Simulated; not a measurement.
# Al2O3 (R-3c): the host for defect calculations, part 2 of 3

Aim: the runs on the perfect crystal Al2O3 (R-3c) that a defect calculation needs first.

Plane-wave PAW DFT, PBE; single point of the host's primitive cell on a dense mesh (the session's first sound run).

So far: The starting structure; Primitive cell on a dense mesh; Self-consistent run.

## (4) Defect free supercell relaxed from its symmetric sites

This cell, the one that will hold the defects, is built from the relaxed host. Its coarser k-points can move the atoms a little, so it is relaxed from the symmetric sites, as the reference for the test of stability.

This step: plane-wave PAW DFT, PBE; relaxation of the defect-free supercell from its symmetric sites.

pristine.symmetric/input.yaml reads:

```yaml
crystal:
  lattice:
    - [9.6171201385, 0.0, 0.0]
    - [-4.8085600693, 8.3286703512, 0.0]
    - [0.0, 0.0, 13.1248717718]
  atoms:
    - { symbol: Al, position: [0.0, 0.0, 0.6478754361] }
    - { symbol: Al, position: [0.1666666666, 0.3333333334, 0.3145421028] }
    - { symbol: Al, position: [0.3333333334, 0.1666666666, 0.9812087694] }
    - { symbol: Al, position: [0.0, 0.0, 0.8521245639] }
    - { symbol: Al, position: [0.1666666666, 0.3333333334, 0.5187912306] }
    - { symbol: Al, position: [0.3333333334, 0.1666666666, 0.1854578972] }
    - { symbol: Al, position: [0.0, 0.0, 0.1478754361] }
    - { symbol: Al, position: [0.1666666666, 0.3333333334, 0.8145421028] }
    - { symbol: Al, position: [0.3333333334, 0.1666666666, 0.4812087694] }
    - { symbol: Al, position: [0.0, 0.0, 0.3521245639] }
    - { symbol: Al, position: [0.1666666666, 0.3333333334, 0.0187912306] }
    - { symbol: Al, position: [0.3333333334, 0.1666666666, 0.6854578972] }
    - { symbol: O, position: [0.0135844681, 0.3333333334, 0.4166666667] }
    - { symbol: O, position: [0.1802511348, 0.1666666666, 0.0833333333] }
    - { symbol: O, position: [0.3469178014, 0.0, 0.75] }
    - { symbol: O, position: [0.0135844681, 0.1802511348, 0.9166666667] }
    - { symbol: O, position: [0.1802511348, 0.0135844681, 0.5833333333] }
    - { symbol: O, position: [0.3469178014, 0.3469178014, 0.25] }
    - { symbol: O, position: [0.1530821986, 0.1530821986, 0.75] }
    - { symbol: O, position: [0.3197488652, 0.4864155319, 0.4166666667] }
    - { symbol: O, position: [0.4864155319, 0.3197488652, 0.0833333333] }
    - { symbol: O, position: [0.0, 0.3469178014, 0.75] }
    - { symbol: O, position: [0.1666666666, 0.1802511348, 0.4166666667] }
    - { symbol: O, position: [0.3333333334, 0.0135844681, 0.0833333333] }
    - { symbol: O, position: [0.0, 0.1530821986, 0.25] }
    - { symbol: O, position: [0.1666666666, 0.4864155319, 0.9166666667] }
    - { symbol: O, position: [0.3333333334, 0.3197488652, 0.5833333333] }
    - { symbol: O, position: [0.1530821986, 0.0, 0.25] }
    - { symbol: O, position: [0.3197488652, 0.3333333334, 0.9166666667] }
    - { symbol: O, position: [0.4864155319, 0.1666666666, 0.5833333333] }
[... 84 atom lines left out ...]
    - { symbol: O, position: [0.5, 0.6530821985, 0.25] }
    - { symbol: O, position: [0.6666666666, 0.9864155319, 0.9166666667] }
    - { symbol: O, position: [0.8333333333, 0.8197488652, 0.5833333333] }
    - { symbol: O, position: [0.6530821985, 0.5, 0.25] }
    - { symbol: O, position: [0.8197488652, 0.8333333333, 0.9166666667] }
    - { symbol: O, position: [0.9864155319, 0.6666666666, 0.5833333333] }
basis:
  ecutwfc: 420
  xc_grid: 2
hamiltonian:
  xc: pbe
kpoints:
  mp_grid: { grid: [1, 1, 1] }
scf:
  occupations: { method: fermi_dirac, width: 0.01 }
  max_iter: 80
output:
  forces: true
relax:
  f_tol: 0.01
  max_steps: 60
  escape_saddle: false
checkpoint:
  write: "../pristine.symmetric.run"
  compress: false
  write_wavefunctions: false
  write_every: 100000
```

Launch:

```bash
$ dft run input.yaml --threads 4 --pin off --max-ram 7536MiB --backend cpu --events-out ev --progress --plain --runs-dir out
```

Numbers of over 12 decimals in the logs are rounded to 6 here.

What it wrote:

```text
[... repeated set-up lines and file paths are left out, and long positions are rounded to six places ...]
[...]
Crystal: 120 atoms, lattice volume = 1051.274 Å³
Basis set: ecut = 420 eV, 20497 PW (Γ), exchange–correlation on 144×144×180 points (8 copies of the dense FFT grid, shifted against one another)
Bands: 408, of which v1, the nominal top of the filled ones, is band 288 counted from 1 (287 counted from 0)
Symmetry: 144 space group operations
[...]
k-points: 1
[...]
SCF iter   1: F=—  HF=-66834.786332 eV  |F-HF|=—  |Δ(HF+E_count)|=         —  Δρ=1.57e-3  dr2=1.07e-2  ethr=1.77e-3  ⟨swp⟩=6.0  Hψ=1787  notcnv=0  defer=63
[...]
SCF iter   6: F=-66834.812075 eV  HF=-66834.812075 eV  |F-HF|=6.93e-8  |Δ(HF+E_count)|=   1.98e-8  Δρ=3.81e-6  dr2=9.63e-8  ethr=1.05e-10  ⟨swp⟩=1.0  Hψ=991  notcnv=0
SCF 1 converged in 6 iterations: F = -66834.812075 eV  dr2 = 9.63e-8
[...]
relax step   1: F+E_penalty+E_count = -66834.81207542 eV  Δ(F+E_penalty+E_count) = +0.000e0 eV  max|allowed force component| = 9.866e-3 eV/Å  Δτ_max = 0.0000 Å  (6 SCF iters, dr2 threshold 2.50e-6 eV, accepted)
[...]
iter 1 solved again at ethr=1.07e-11 eV; its pass at ethr=3.10e-3 eV (dr2=6.17e-8 eV) is discarded
[...]
SCF iter   3: F=-66834.812075 eV  HF=-66834.812075 eV  |F-HF|=4.51e-10  |Δ(HF+E_count)|=   1.34e-9  Δρ=6.60e-7  dr2=5.54e-9  ethr=3.85e-12  ⟨swp⟩=1.0  Hψ=922  notcnv=0
SCF 2 converged in 3 iterations: F = -66834.812075 eV  dr2 = 5.54e-9
relax step   2: F+E_penalty+E_count = -66834.81207546 eV  Δ(F+E_penalty+E_count) = -4.783e-8 eV  max|allowed force component| = 9.868e-3 eV/Å  Δτ_max = 0.0000 Å  (3 SCF iters, accepted)
SCF converged after 3 iterations
Free energy (F): -66834.812075 eV
[...]
Internal energy: -66834.812075 eV  (E = F + TS)
E sigma→0 (E₀):  -66834.812075 eV
Fermi energy:    10.289481 eV
[...]
--- Forces (eV/Å), atoms counted from 1 ---
  atom   1  Al    -0.00000000     0.00000000    -0.00735073
  atom   2  Al    -0.00000000     0.00000000    -0.00735073
  atom   3  Al    -0.00000000     0.00000000    -0.00735073
  atom   4  Al     0.00000000    -0.00000000     0.00735073
  atom   5  Al     0.00000000    -0.00000000     0.00735073
  atom   6  Al     0.00000000    -0.00000000     0.00735073
  atom   7  Al    -0.00000000     0.00000000    -0.00735073
  atom   8  Al    -0.00000000     0.00000000    -0.00735073
  atom   9  Al    -0.00000000     0.00000000    -0.00735073
  atom  10  Al     0.00000000    -0.00000000     0.00735073
  atom  11  Al     0.00000000    -0.00000000     0.00735073
  atom  12  Al     0.00000000    -0.00000000     0.00735073
  atom  13  O     -0.00986821    -0.00000000    -0.00000000
  atom  14  O     -0.00986821    -0.00000000    -0.00000000
  atom  15  O     -0.00986821    -0.00000000    -0.00000000
  atom  16  O     -0.00493411    -0.00854612    -0.00000000
  atom  17  O     -0.00493411    -0.00854612    -0.00000000
  atom  18  O     -0.00493411    -0.00854612    -0.00000000
  atom  19  O      0.00493411     0.00854612     0.00000000
  atom  20  O      0.00493411     0.00854612     0.00000000
  atom  21  O      0.00493411     0.00854612     0.00000000
  atom  22  O      0.00493411    -0.00854612     0.00000000
  atom  23  O      0.00493411    -0.00854612     0.00000000
  atom  24  O      0.00493411    -0.00854612     0.00000000
  atom  25  O     -0.00493411     0.00854612    -0.00000000
  atom  26  O     -0.00493411     0.00854612    -0.00000000
  atom  27  O     -0.00493411     0.00854612    -0.00000000
  atom  28  O      0.00986821     0.00000000     0.00000000
  atom  29  O      0.00986821     0.00000000     0.00000000
  atom  30  O      0.00986821     0.00000000     0.00000000
  atom  31  Al    -0.00000000     0.00000000    -0.00735073
  atom  32  Al    -0.00000000     0.00000000    -0.00735073
  atom  33  Al    -0.00000000     0.00000000    -0.00735073
  atom  34  Al     0.00000000    -0.00000000     0.00735073
  atom  35  Al     0.00000000    -0.00000000     0.00735073
  atom  36  Al     0.00000000    -0.00000000     0.00735073
  atom  37  Al    -0.00000000     0.00000000    -0.00735073
  atom  38  Al    -0.00000000     0.00000000    -0.00735073
  atom  39  Al    -0.00000000     0.00000000    -0.00735073
  atom  40  Al     0.00000000    -0.00000000     0.00735073
[...]
atom 109  O      0.00493411     0.00854612     0.00000000
  atom 110  O      0.00493411     0.00854612     0.00000000
  atom 111  O      0.00493411     0.00854612     0.00000000
  atom 112  O      0.00493411    -0.00854612     0.00000000
  atom 113  O      0.00493411    -0.00854612     0.00000000
  atom 114  O      0.00493411    -0.00854612     0.00000000
  atom 115  O     -0.00493411     0.00854612    -0.00000000
  atom 116  O     -0.00493411     0.00854612    -0.00000000
  atom 117  O     -0.00493411     0.00854612    -0.00000000
  atom 118  O      0.00986821     0.00000000     0.00000000
  atom 119  O      0.00986821     0.00000000     0.00000000
  atom 120  O      0.00986821     0.00000000     0.00000000
  max |Σ_I F_I| component: 4.68e-17 eV/Å
--- Relaxed structure (2 steps of the walk, 2 accepted, 0 SCFs on fresh bases) ---
  F+E_penalty+E_count = -66834.81207546 eV   max|allowed force component| = 9.868e-3 eV/Å
  atoms:
    - { symbol: Al, position: [-7.36936232167294e-18, 1.0363366543508736e-17, 0.647875] }
    - { symbol: Al, position: [0.166667, 0.333333, 0.314542] }
    - { symbol: Al, position: [0.333333, 0.166667, 0.981209] }
    - { symbol: Al, position: [-7.36936232167294e-18, 1.0363366543508736e-17, 0.852125] }
    - { symbol: Al, position: [0.166667, 0.333333, 0.518791] }
    - { symbol: Al, position: [0.333333, 0.166667, 0.185458] }
    - { symbol: Al, position: [-7.36936232167294e-18, 1.0363366543508736e-17, 0.147875] }
    - { symbol: Al, position: [0.166667, 0.333333, 0.814542] }
    - { symbol: Al, position: [0.333333, 0.166667, 0.481209] }
    - { symbol: Al, position: [-7.36936232167294e-18, 1.0363366543508736e-17, 0.352125] }
    - { symbol: Al, position: [0.166667, 0.333333, 0.018791] }
    - { symbol: Al, position: [0.333333, 0.166667, 0.685458] }
    - { symbol: O, position: [0.013584, 0.333333, 0.416667] }
    - { symbol: O, position: [0.180251, 0.166667, 0.083333] }
    - { symbol: O, position: [0.346918, 1.4218307600875954e-17, 0.750000] }
    - { symbol: O, position: [0.013584, 0.180251, 0.916667] }
    - { symbol: O, position: [0.180251, 0.013584, 0.583333] }
    - { symbol: O, position: [0.346918, 0.346918, 0.250000] }
    - { symbol: O, position: [0.153082, 0.153082, 0.750000] }
    - { symbol: O, position: [0.319749, 0.486416, 0.416667] }
    - { symbol: O, position: [0.486416, 0.319749, 0.083333] }
    - { symbol: O, position: [2.7755575615628914e-17, 0.346918, 0.750000] }
    - { symbol: O, position: [0.166667, 0.180251, 0.416667] }
    - { symbol: O, position: [0.333333, 0.013584, 0.083333] }
    - { symbol: O, position: [0.0, 0.153082, 0.250000] }
    - { symbol: O, position: [0.166667, 0.486416, 0.916667] }
    - { symbol: O, position: [0.333333, 0.319749, 0.583333] }
    - { symbol: O, position: [0.153082, 1.4218307600875954e-17, 0.250000] }
    - { symbol: O, position: [0.319749, 0.333333, 0.916667] }
    - { symbol: O, position: [0.486416, 0.166667, 0.583333] }
    - { symbol: Al, position: [5.551115123125783e-17, 0.500000, 0.647875] }
    - { symbol: Al, position: [0.166667, 0.833333, 0.314542] }
    - { symbol: Al, position: [0.333333, 0.666667, 0.981209] }
    - { symbol: Al, position: [5.551115123125783e-17, 0.500000, 0.852125] }
    - { symbol: Al, position: [0.166667, 0.833333, 0.518791] }
    - { symbol: Al, position: [0.333333, 0.666667, 0.185458] }
    - { symbol: Al, position: [5.551115123125783e-17, 0.500000, 0.147875] }
    - { symbol: Al, position: [0.166667, 0.833333, 0.814542] }
    - { symbol: Al, position: [0.333333, 0.666667, 0.481209] }
    - { symbol: Al, position: [5.551115123125783e-17, 0.500000, 0.352125] }
    - { symbol: Al, position: [0.166667, 0.833333, 0.018791] }
    - { symbol: Al, position: [0.333333, 0.666667, 0.685458] }
    - { symbol: O, position: [0.013584, 0.833333, 0.416667] }
    - { symbol: O, position: [0.180251, 0.666667, 0.083333] }
    - { symbol: O, position: [0.346918, 0.500000, 0.750000] }
    - { symbol: O, position: [0.013584, 0.680251, 0.916667] }
    - { symbol: O, position: [0.180251, 0.513584, 0.583333] }
    - { symbol: O, position: [0.346918, 0.846918, 0.250000] }
    - { symbol: O, position: [0.153082, 0.653082, 0.750000] }
    - { symbol: O, position: [0.319749, 0.986416, 0.416667] }
    - { symbol: O, position: [0.486416, 0.819749, 0.083333] }
    - { symbol: O, position: [0.0, 0.846918, 0.750000] }
    - { symbol: O, position: [0.166667, 0.680251, 0.416667] }
    - { symbol: O, position: [0.333333, 0.513584, 0.083333] }
    - { symbol: O, position: [0.0, 0.653082, 0.250000] }
    - { symbol: O, position: [0.166667, 0.986416, 0.916667] }
    - { symbol: O, position: [0.333333, 0.819749, 0.583333] }
    - { symbol: O, position: [0.153082, 0.500000, 0.250000] }
    - { symbol: O, position: [0.319749, 0.833333, 0.916667] }
    - { symbol: O, position: [0.486416, 0.666667, 0.583333] }
    - { symbol: Al, position: [0.500000, 1.0363366543508736e-17, 0.647875] }
    - { symbol: Al, position: [0.666667, 0.333333, 0.314542] }
    - { symbol: Al, position: [0.833333, 0.166667, 0.981209] }
    - { symbol: Al, position: [0.500000, 1.0363366543508736e-17, 0.852125] }
    - { symbol: Al, position: [0.666667, 0.333333, 0.518791] }
    - { symbol: Al, position: [0.833333, 0.166667, 0.185458] }
    - { symbol: Al, position: [0.500000, 1.0363366543508736e-17, 0.147875] }
    - { symbol: Al, position: [0.666667, 0.333333, 0.814542] }
    - { symbol: Al, position: [0.833333, 0.166667, 0.481209] }
    - { symbol: Al, position: [0.500000, 1.0363366543508736e-17, 0.352125] }
    - { symbol: Al, position: [0.666667, 0.333333, 0.018791] }
    - { symbol: Al, position: [0.833333, 0.166667, 0.685458] }
    - { symbol: O, position: [0.513584, 0.333333, 0.416667] }
    - { symbol: O, position: [0.680251, 0.166667, 0.083333] }
    - { symbol: O, position: [0.846918, 1.4218307600875954e-17, 0.750000] }
    - { symbol: O, position: [0.513584, 0.180251, 0.916667] }
[...]
- { symbol: Al, position: [0.500000, 0.500000, 0.647875] }
    - { symbol: Al, position: [0.666667, 0.833333, 0.314542] }
    - { symbol: Al, position: [0.833333, 0.666667, 0.981209] }
    - { symbol: Al, position: [0.500000, 0.500000, 0.852125] }
    - { symbol: Al, position: [0.666667, 0.833333, 0.518791] }
    - { symbol: Al, position: [0.833333, 0.666667, 0.185458] }
    - { symbol: Al, position: [0.500000, 0.500000, 0.147875] }
    - { symbol: Al, position: [0.666667, 0.833333, 0.814542] }
    - { symbol: Al, position: [0.833333, 0.666667, 0.481209] }
    - { symbol: Al, position: [0.500000, 0.500000, 0.352125] }
    - { symbol: Al, position: [0.666667, 0.833333, 0.018791] }
    - { symbol: Al, position: [0.833333, 0.666667, 0.685458] }
[...]
- { symbol: O, position: [0.653082, 0.653082, 0.750000] }
    - { symbol: O, position: [0.819749, 0.986416, 0.416667] }
    - { symbol: O, position: [0.986416, 0.819749, 0.083333] }
    - { symbol: O, position: [0.500000, 0.846918, 0.750000] }
    - { symbol: O, position: [0.666667, 0.680251, 0.416667] }
    - { symbol: O, position: [0.833333, 0.513584, 0.083333] }
    - { symbol: O, position: [0.5, 0.653082, 0.250000] }
    - { symbol: O, position: [0.666667, 0.986416, 0.916667] }
    - { symbol: O, position: [0.833333, 0.819749, 0.583333] }
    - { symbol: O, position: [0.653082, 0.500000, 0.250000] }
    - { symbol: O, position: [0.819749, 0.833333, 0.916667] }
    - { symbol: O, position: [0.986416, 0.666667, 0.583333] }
```

Elapsed: 12 s, on 4 threads of Intel Xeon Platinum 8259CL at 2.50GHz (Skylake/Cascade Lake), shared host; peak memory 1.6 GiB; 41 s of CPU time.

No atom moved by 0.005 Å in the relaxation.

(Part 2 of 3 ends here.)

[Logs are printed without paths, hosts, clocks, repeated set-up lines and the standing remarks that a program may print on its own settings, such as how far it seeks lower states.]

[Hosts, paths, dates, database ids (printed as entryN), source tags and the programs' standing remarks are cut or masked in the printed files.]

[Runs of the host that timed out are not shown.]

[For some hosts the program warned that the k-mesh of the response run may be too coarse for force constants and the static dielectric constant; such warnings are not always shown.]
